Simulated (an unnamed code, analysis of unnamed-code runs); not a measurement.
# Li5SbO5 (hole on O): energy with the carrier kept on the first site against fraction of the hop, fitted and tested on a withheld row

System: Li5SbO5 (hole on O), 40 Li, 8 Sb and 40 O in the cell. Cell as run: a = 10.475, b = 10.475, c = 11.598 Å, angles 107.4, 107.4, 45.2°, 88 atoms. From the study “Moving an added hole between O sites in Li5SbO5 (C2/m)”.

Method: energies of the points on the straight line between the two relaxed structures, PBEsol+U (O p 7.0 eV); PAW set soft_1 (analysis of the unnamed code runs 0.2.0). Settings shared by all rows: cutoff 420 eV, 1×1×1 k-mesh, smearing width 0.01 eV. The cell carries charge +1 in a uniform background. The top lies between computed points: the barrier is read where straight lines through the two branches cross, near a fraction of 0.41. A straight line need not be the lowest path, so the true barrier at this U can be lower, or higher if the ends can still break their symmetry. What this leaves open: sampling at the zone centre alone can move energies of charged and open-shell states by tenths of an eV or more in cells of this size; the images are only 8.1 Å apart; gap and trapping depend on the U chosen (O p 7.0 eV); spin–orbit coupling, which can matter with heavy atoms, is left out.

Atoms on the straight line between the two relaxed structures; the second site's minimum lies at -0.424 eV.

The table, with one value held back:

| fraction of the hop | energy with the carrier kept on the first site (eV) |
| --- | --- |
| 0 | 0.0000 |
| 0.125 | 0.0380 |
| 0.25 | 0.1512 |
| 0.375 | 0.3379 |
| 0.5 | ? |
| 0.625 | 0.9249 |

Fit the rows given and predict the energy with the carrier kept on the first site at fraction of the hop = 0.5.

**Law.** A carrier kept on its first site sees a nearly harmonic surface as the atoms move towards the structure of the second site, so its energy rises as λ x² from the minimum, with a cubic term for anharmonicity. In symbols, E = c2 x² + c3 x³, with energy with the carrier kept on the first site in eV.

**Fit.** Least squares on 4 rows gives c2 = 2.45464 and c3 = -0.139.

| fraction of the hop | computed | fit | computed − fit |
| --- | --- | --- | --- |
| 0.125 | 0.0380 | 0.03808 | -0.00008 |
| 0.25 | 0.1512 | 0.15124 | -0.00004 |
| 0.375 | 0.3379 | 0.33785 | 0.00005 |
| 0.625 | 0.9249 | 0.92491 | -0.00001 |

Carried on to x = 1 the fit gives c2 + c3 = 2.32 eV, an estimate of the reorganisation energy beyond the rows computed; at x = 1/2 it gives 0.596 eV.

**Prediction.** At fraction of the hop = 0.5 the law predicts 0.59628 eV. The computed value is 0.5964 eV, 0.00012 above the prediction (under 0.1 % of it). The row lies between fitted rows, so this is an interpolation. The miss is 2.2 times the rms residual of the fit, 0.00005.

Measured cost of this study's runs, whether or not they are used above (unnamed code, Li5SbO5, 88 atoms, k-mesh 1×1×1, cutoff 420 eV), all on 8 threads of Arm Neoverse V2, shared host:

| run | level | charge | runs | wall time |
| --- | --- | --- | --- | --- |
| relaxation of atoms | PBEsol+U | 0 | 1 | 19 s |
| relaxation of atoms | PBEsol+U, spin-polarised | +1 | 2 | 65 to 74 s each |
| SCF, from a saved state | PBEsol+U, spin-polarised | +1 | 10 | 13 to 14 s each |
| SCF | PBEsol+U, spin-polarised | +1 | 1 | 15 s |

Each time is that of one step. Some steps read the files of earlier runs, which need not all be listed here.

[Hosts, paths, dates, database ids (printed as entryN), source tags and the programs' standing remarks are cut or masked in the printed files.]
